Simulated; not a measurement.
# Charge state 0 of Zn_Al in Al2O3 (R-3c), part 2 of 2

Aim: the structure, spin and electronic states of Zn_Al in Al2O3 (R-3c) with charge 0. The model is a cell of 80 host atoms with 1 Al taken out and 1 Zn put in.

Plane-wave PAW DFT, PBEsol; relaxation and single points of a defect supercell.

So far: Starting point; Relaxing the atoms, PBEsol.

### Step 3. Single point

Level of this step: plane-wave PAW DFT, PBEsol; single point of a neutral defect supercell on the structure relaxed with PBEsol; PAW set soft_1.

The relaxed structure is kept and the sampling changed to a 2×2×2 shifted mesh. This run also reports how far each state near the gap is spread, and the spin density at the nuclei.

The sampling is now a 2×2×2 shifted mesh.

The input, q0_M1.point/input.yaml:

```yaml
crystal:
  checkpoint: "../q0_M1.relax.run"
  host: checkpoint
basis:
  ecutwfc: 420
  xc_grid: 2
hamiltonian:
  xc: pbesol
  pseudopotentials: { kind: paw, paw: { folder: soft_1 }, xc_functional: pbe }
kpoints:
  mp_grid: { grid: [2, 2, 2], shift: [0.5, 0.5, 0.5] }
magnetization:
  spin_polarized: true
  initial_magnetization: 1
  spin_locking: { lock_magnetization: hard }
scf:
  occupations: { method: fermi_dirac, width: 0.01 }
  max_iter: 80
output:
  forces: true
  eigenvalues: true
  charged_corrections:
    epsilon: [3.29, 3.29, 3.26]
    static_epsilon: [9.66, 9.66, 11.75]
    defect_position: [0.426023, 0.426023, 0.426023]
  eigenstates: { localisation: true }
  populations: true
  efg: {}
  band_densities: [{ bands: [v1, v1] }, { bands: [c1, c1] }]
  write_density: true
  write_potential: true
  volumetric_format: npy
checkpoint:
  read: "../q0_M1.relax.run"
  write: "../q0_M1.point.run"
  compress: false
  write_wavefunctions: false
  write_every: 100000
```

On the command line:

```console
> dft run input.yaml --threads 4 --pin off --max-ram 7536MiB --backend cpu --events-out ev --progress --plain --runs-dir out
```

Numbers of over 12 decimals in the logs are rounded to 6 here.

The log of the run:

```text
[...]
crystal.checkpoint: the structure is that of <dir>, a `relax` run, at its step 6: its result, under pbesol at a charge of 0 e; 80 atoms read, 0 with a starting moment; crystal.structure_sha256 for this input is
[...]
Crystal: 80 atoms, lattice volume = 684.717 Å³
Basis set: ecut = 420 eV, 13355 PW (Γ), exchange–correlation on 144×144×144 points (8 copies of the dense FFT grid, shifted against one another)
Bands: 277, of which v1, the nominal top of the filled ones, is band 197 counted from 1 (196 counted from 0)
Symmetry: 1 space group operations
[...]
k-points: 4 of 8 (time reversal used)
[...]
Starting moments: Σ|m| = 1 μB on 80 of 80 sites; this step starts from the density that it was given
[...]
SCF iter  11: F=-46581.339141 eV  HF=-46581.339141 eV  |F-HF|=4.66e-10  |Δ(HF+E_count)|=   1.65e-9  Δρ=3.78e-7 (↑2.63e-7 ↓3.78e-7)  dr2=1.85e-9  dr2_m=1.73e-10  M=1.000 μB ∫|m|=1.086 μB  ethr=4.20e-12  ⟨swp⟩=6.4  Hψ=9331  notcnv=0
SCF 1 converged in 11 iterations: F = -46581.339141 eV  dr2 = 1.85e-9
[...]
SCF converged after 11 iterations
Stability checked in part: among states of this total moment the steps that led to this state did not find it unstable. No probe was made; neither looks for a lower state of another moment (fixed_total_moment; see scf.lower_state_search)
Magnetization: 1.0000 μB (197.0000 up, 196.0000 down)
Absolute magnetization: 1.0865 μB (∫|ρ↑−ρ↓|, with the PAW one-centre terms)
[...]
Per-site moments (μB) at R_I (Å): [(-0.000739456, 0.773931), (0.138363, 0.798976), (-7.36414652082758e-5, 0.767436), [... 77 left out ...]
Free energy (F): -46581.339141 eV
[...]
Internal energy: -46581.334521 eV  (E = F + TS)
E sigma→0 (E₀):  -46581.336831 eV
Entropy (-TS):   -0.004620 eV (-0.058 meV/atom)
Fermi energy:    7.930616 (↑ 10.808748, ↓ 7.930616) eV
[...]
--- Forces (eV/Å), atoms counted from 1 ---
  atom   1  Al    -0.00377480    -0.00190360    -0.01955299
  atom   2  Zn     0.00207884     0.00409011    -0.01686795
  [... 15 atoms left out ...]
  atom  18  O      0.01210143     0.00482009     0.02547277
  [... 1 atom left out ...]
  atom  20  O     -0.01423810     0.00072504    -0.00431423
  [... 4 atoms left out ...]
  atom  25  O      0.00295683    -0.01207002     0.02319213
  atom  26  O      0.00534748     0.01240287    -0.00560253
  [... 6 atoms left out ...]
  atom  33  Al     0.02335556     0.00469514     0.00885479
  [... 13 atoms left out ...]
  atom  47  O     -0.01202542     0.00288429     0.02309630
  [... 1 atom left out ...]
  atom  49  O      0.00150607    -0.01459779    -0.00716807
  [... 13 atoms left out ...]
  atom  63  Al    -0.00290437    -0.02400358     0.01155157
  [... 17 atoms left out ...]
  max |Σ_I F_I| component: 2.31e-6 eV/Å
--- PAW observables at the nuclei: V_zz in 10²¹ V/m², potentials from the cell's mean, atoms counted from 1 ---
  atom   1  Al V_zz =    +0.530465   η = 0.0062   by run symmetry: allowed
            electrostatic potential = -1231.611890 V   contact ρ = 10081.614496 e/Å³   contact ρ_s (e/Å³): all electrons -0.036625, valence -0.037127
  atom   2  Zn V_zz =    +2.376028   η = 0.0281   by run symmetry: allowed
[...]
atom  18  O  V_zz =    -3.427371   η = 0.5277   by run symmetry: allowed
[...]
atom  20  O  V_zz =    -4.404410   η = 0.8349   by run symmetry: allowed
[...]
atom  25  O  V_zz =    -3.446201   η = 0.5349   by run symmetry: allowed
[...]
atom  26  O  V_zz =    -4.400490   η = 0.8343   by run symmetry: allowed
[...]
atom  33  Al V_zz =    +0.418196   η = 0.6366   by run symmetry: allowed
[...]
atom  47  O  V_zz =    -3.438162   η = 0.5281   by run symmetry: allowed
[...]
atom  49  O  V_zz =    -4.417535   η = 0.8426   by run symmetry: allowed
[...]
atom  63  Al V_zz =    +0.417554   η = 0.6350   by run symmetry: allowed
[...]
--- Band table (eV; the first three rows and the last of 8) ---
[...]
[... further k-points left out ...]
--- Löwdin populations: 80 sites ---
  site symbol       q [e]    m [muB]
     0     Al      1.7802    -0.0046
     1     Zn     10.3514     0.0906
  [... 15 atoms left out ...]
    17      O      6.7934     0.1193
  [... 1 atom left out ...]
    19      O      6.8263     0.1053
  [... 4 atoms left out ...]
    24      O      6.7925     0.1211
    25      O      6.8264     0.1051
  [... 6 atoms left out ...]
    32     Al      1.7689    -0.0035
  [... 13 atoms left out ...]
    46      O      6.7931     0.1199
  [... 1 atom left out ...]
    48      O      6.8256     0.1066
  [... 13 atoms left out ...]
    62     Al      1.7689    -0.0035
  [... 17 atoms left out ...]
  spilling = 0.007879 (of n_electrons = 393.000000)
--- Band densities, each state counted as filled ---
  window                                       electrons  max residual (eV)  cut levels
  bands: [v1, v1]                    1.000000 + 1.000000             5.4e-7           0
  bands: [c1, c1]                    1.000000 + 1.000000             4.4e-5           0
```

The job ended after 2.4 min (4 threads of Arm Neoverse V2, shared host; peak memory 4.1 GiB).

Under PBEsol at a 2×2×2 shifted mesh the largest force component on this structure is 0.04 eV/Å.

States next to the filling edge at the first k-point, on the run's own zero (eigenstates.tsv). The participation number counts the atoms that a state is spread over, of 80; bands count from 0.

```tsv
spin	band	energy (eV)	occupation	participation	largest share on	share
down	190	7.315	1.00	46.0	O56	0.03
down	191	7.350	1.00	27.7	O18	0.08
down	192	7.356	1.00	45.6	O47	0.03
down	193	7.504	1.00	47.1	O66	0.04
down	194	7.517	1.00	51.5	O47	0.03
down	195	7.911	0.87	12.5	Zn2	0.15
down	196	7.980	0.01	13.1	Zn2	0.14
down	197	13.880	0.00	77.4	Zn2	0.03
down	198	15.342	0.00	68.1	Zn2	0.05
down	199	16.107	0.00	13.7	Zn2	0.23
down	200	16.483	0.00	67.0	Al12	0.02
up	191	7.295	1.00	45.1	O70	0.03
up	192	7.313	1.00	49.5	O55	0.03
up	193	7.452	1.00	46.0	O66	0.04
up	194	7.483	1.00	50.5	O27	0.03
up	195	7.684	1.00	16.7	Zn2	0.12
up	196	7.750	1.00	15.5	Zn2	0.12
up	197	13.864	0.00	76.6	Zn2	0.03
up	198	15.318	0.00	63.7	Zn2	0.06
up	199	16.047	0.00	13.7	Zn2	0.23
up	200	16.475	0.00	67.1	O40	0.02
up	201	16.577	0.00	60.0	O16	0.03
```

Löwdin populations of the atoms near the centre, and their excess over far atoms of the same element, which can also hold differences between inequivalent host sites (the log counts sites from 0):

```tsv
atom	distance from the centre (Å)	electrons	excess
Zn2	0.09	10.351	-
O26	1.97	6.826	0.055
O20	1.97	6.826	0.054
O49	1.98	6.826	0.054
O25	2.05	6.793	0.021
O47	2.06	6.793	0.021
O18	2.06	6.793	0.022
Al1	2.63	1.780	0.035
```

The largest moments in the atoms' spheres: Zn2 0.14, O25 0.10, O47 0.10, O18 0.10, O49 0.08, O20 0.08 μB.

Isotropic hyperfine couplings from the contact spin densities (Fermi contact term with core polarisation, no dipolar part), the largest:

```tsv
atom	isotope	distance from the centre (Å)	contact spin density (e/Å³)	A (MHz)
Zn2	67Zn	0.09	-0.899	-37.3
O25	17O	2.05	0.0975	-8.8
O47	17O	2.06	0.0963	-8.6
O18	17O	2.06	0.0957	-8.6
O49	17O	1.98	0.0789	-7.1
O20	17O	1.97	0.0778	-7.0
O26	17O	1.97	0.0776	-7.0
Al1	27Al	2.63	-0.0366	-6.3
Al33	27Al	2.80	-0.0357	-6.2
Al53	27Al	2.80	-0.0355	-6.1
```

Spin density in the ac plane at fractional y = 0.426, through the centre, with atoms of Zn and O and Al within 0.45 Å of it.

Values in e/Å³, 13 rows by 16 columns, each cell a mean:
```
0.00 0.00 0.00 0.00 0.00 0.00 0.00 0.00 0.00 0.00 0.00 0.00 0.00 0.00 0.00 0.00
0.00 0.00 0.00 0.00 0.00 0.00 0.00 0.00 0.00 0.00 0.00 0.00 0.00 0.00 0.00 0.00
0.00 0.00 0.00 0.00 0.00 0.00 0.00 0.00 0.00 0.00 0.00 0.00 0.00 0.00 0.00 0.00
0.00 0.00 0.00 0.02 0.01 0.00 0.00 0.00 0.00 0.00 0.00 0.00 0.00 0.00 0.00 0.00
0.00 0.00 0.00 0.00 0.02 0.03 0.00 0.00 0.00 0.00 0.00 0.00 0.00 0.00 0.00 0.00
0.00 0.00 0.00 0.00 0.00 0.02 0.00 0.00 0.00 0.00 0.00 0.00 0.00 0.00 0.00 0.00
0.00 0.00 0.00 0.00 0.00 0.00 0.09 0.02 0.00 0.00 0.00 0.00 0.00 0.00 0.00 0.00
0.00 0.00 0.00 0.00 0.00 0.00 0.16 0.27 0.00 0.00 0.00 0.00 0.00 0.00 0.00 0.00
0.00 0.00 0.00 0.00 0.00 0.00 0.00 0.01 0.00 0.00 0.00 0.00 0.00 0.00 0.00 0.00
0.00 0.00 0.00 0.00 0.00 0.00 0.00 0.02 0.02 0.00 0.00 0.00 0.00 0.00 0.00 0.00
0.00 0.00 0.00 0.00 0.00 0.00 0.00 0.01 0.03 0.00 0.00 0.00 0.00 0.00 0.00 0.00
0.00 0.00 0.00 0.00 0.00 0.00 0.00 0.00 0.02 0.01 0.00 0.00 0.00 0.00 0.00 0.00
0.00 0.00 0.00 0.00 0.00 0.00 0.00 0.00 0.00 0.00 0.00 0.00 0.00 0.00 0.00 0.00
```
Columns run along a (10.3 Å), rows up along c (10.3 Å). Atoms in or near the plane, at fractional coordinates: Zn at (0.43, 0.43), O at (0.03, 0.22), O at (0.28, 0.13), Al at (0.43, 0.93), O at (0.03, 0.72), O at (0.27, 0.64), Al at (0.93, 0.43), O at (0.53, 0.21), O at (0.78, 0.13), Al at (0.93, 0.93), O at (0.53, 0.72), O at (0.78, 0.63).

Electrostatic potential energy in the ac plane at fractional y = 0.426, through the centre, with atoms of Zn and O and Al within 0.45 Å of it. With pseudopotentials it is smooth inside the atoms' cores, unlike the true potential.

Values in eV, 13 rows by 16 columns, each cell a mean:
```
  6  13  13  11   9  -2   7   2   6  13  13  11   9  -2   7   2
 -3  10  11   7   5   6   0   2  -3  10  11   7   5   6   0   2
  4  10  12   6  -3   2   8   2   5  10  12   6  -4   1   8   2
-17   7  12   5  -7   2   9  -8 -17   7  12   9  -3   2   9  -8
 -3   3   9   7 -20  -9  11  11  -4   2   9   8 -20 -12  11  11
 13  12  10  10   9   3   8  12  13  12  10  10   6  -4   8  12
 11  14  13  12  10  -8 -23 -10  11  13  13  11   9  -3   0   1
  0  12  12   9   8   3 -22 -26  -8  12  12   9   7   2   4   8
 -1  10  11   5  -1   6   5  -9  -4  10  11   5   0   5   4  -2
 -2  11  12   9  -1  -1   8   0   2  11  12   9  -1  -1   8  -4
-20   1  11   7 -16  -1  10   0 -21   1  11   7 -16  -1  10   2
 11   9   8  10  -6 -14  10  13   9   7   9  10  -7 -14  10  13
 13  13  12  11   9   0   0   8  13  13  12  11   9   0   0   8
```
Columns run along a (10.3 Å; values clipped at the 3rd and 97th percentile), rows up along c (10.3 Å). Atoms in or near the plane, at fractional coordinates: Zn at (0.43, 0.43), O at (0.03, 0.22), O at (0.28, 0.13), Al at (0.43, 0.93), O at (0.03, 0.72), O at (0.27, 0.64), Al at (0.93, 0.43), O at (0.53, 0.21), O at (0.78, 0.13), Al at (0.93, 0.93), O at (0.53, 0.72), O at (0.78, 0.63).

Valence density in the ac plane at fractional y = 0.426, through the centre, with atoms of Zn and O and Al within 0.45 Å of it. It is the smooth field of the valence electrons, not physical close to the nuclei.

Ten steps, logarithmic in the rise over the least value, from '_' (0 e/Å³) to '@' (29 e/Å³), each cell a mean:
```
__________........______________________........__________
__________..::::::..____________________..::::....________
____________..::::::..__________________..::::::....______
______________............________________....::........__
..______________..........::....____________..........::::
--::______........____..::--==::..______........__....--==
++==::____..------::....::==++++--..____..::--::..__..--==
++++--..__..--++++==::__..::==++==::..__::--++==--..__..--
::----..____::==++++--..____::----::..__..--++++==::..__..
__......______::--==--..______........____..--====--..____
________________..::::....__________________..::::::..____
__________________..::--::..____________________......____
__________..........--##%%++::__________........__________
__________..::::....::##@@@@++..________..::::....________
__________....::::....--**##++::..______..::::::....______
____________............::----::__________....::........__
..______________....__..........____________..........::::
--::________......____..::----::..______........__....--==
++==::____..::----......::==++==--..____..----::..__..--==
++++--..__..--==++==::....::==++==::..__::--++==--..__..--
::----..____::==++++--..__..::----::..__..--++++==::..__..
__......______::====--::______........____..--====--..____
________________..::::::..__________________..::::::..____
__________________......________________________......____
```
Columns run along a (10.3 Å), rows up along c (10.3 Å). Atoms in or near the plane, at fractional coordinates: Zn at (0.43, 0.43), O at (0.03, 0.22), O at (0.28, 0.13), Al at (0.43, 0.93), O at (0.03, 0.72), O at (0.27, 0.64), Al at (0.93, 0.43), O at (0.53, 0.21), O at (0.78, 0.13), Al at (0.93, 0.93), O at (0.53, 0.72), O at (0.78, 0.63).

### Step 4. Results

```yaml
charge: 0
total_moment: 1.00 μB, locked in the input
energy_gained_in_the_first_finished_relaxation_of_this_state_as_set_up: 2.49 eV, from the randomly displaced start
largest_displacement_from_the_ideal_sites: 0.12 Å
neighbours_of_zn2: O 1.94, O 1.94, O 1.94, O 2.12, O 2.12, O 2.12 Å
move_of_zn2_off_its_site: 0.09 Å
states_at_the_filling_edge: filled in part
largest_moment_in_an_atom_s_sphere: 0.14 μB on Zn2
```

What this shows: At charge 0 the cell relaxes by 2.49 eV from its start (a figure that depends in part on that start) in its first finished relaxation; after the last one (PBEsol) atoms stand up to 0.12 Å from the ideal sites. place-levels (PBEsol) holds charge 0 at 1 μB, and puts (+1/0) at 0.07 eV and (0/−1) at 0.74 eV above the valence top, with a gap of 6.04 eV. The energy fell by 2.493 eV from the randomly displaced start; against the sites as typed, O20 ends farthest off, by 0.12 Å, once the mean shift is taken out. Under PBEsol at a 2×2×2 shifted mesh, some levels at the filling edge are filled in part, under a smearing of 0.01 eV. Limits: PBEsol makes the gap too small and tends to spread out bound carriers.

[Logs are printed without paths, hosts, clocks, repeated set-up lines and the standing remarks that a program may print on its own settings, such as how far it seeks lower states.]

[Hosts, paths, dates, database ids (printed as entryN), source tags and the programs' standing remarks are cut or masked in the printed files.]

[A defect's name tells the site on which it was built; relaxed atoms can leave that site.]

[For some hosts the program warned that the k-mesh of the response run may be too coarse for force constants and the static dielectric constant; such warnings are not shown here.]
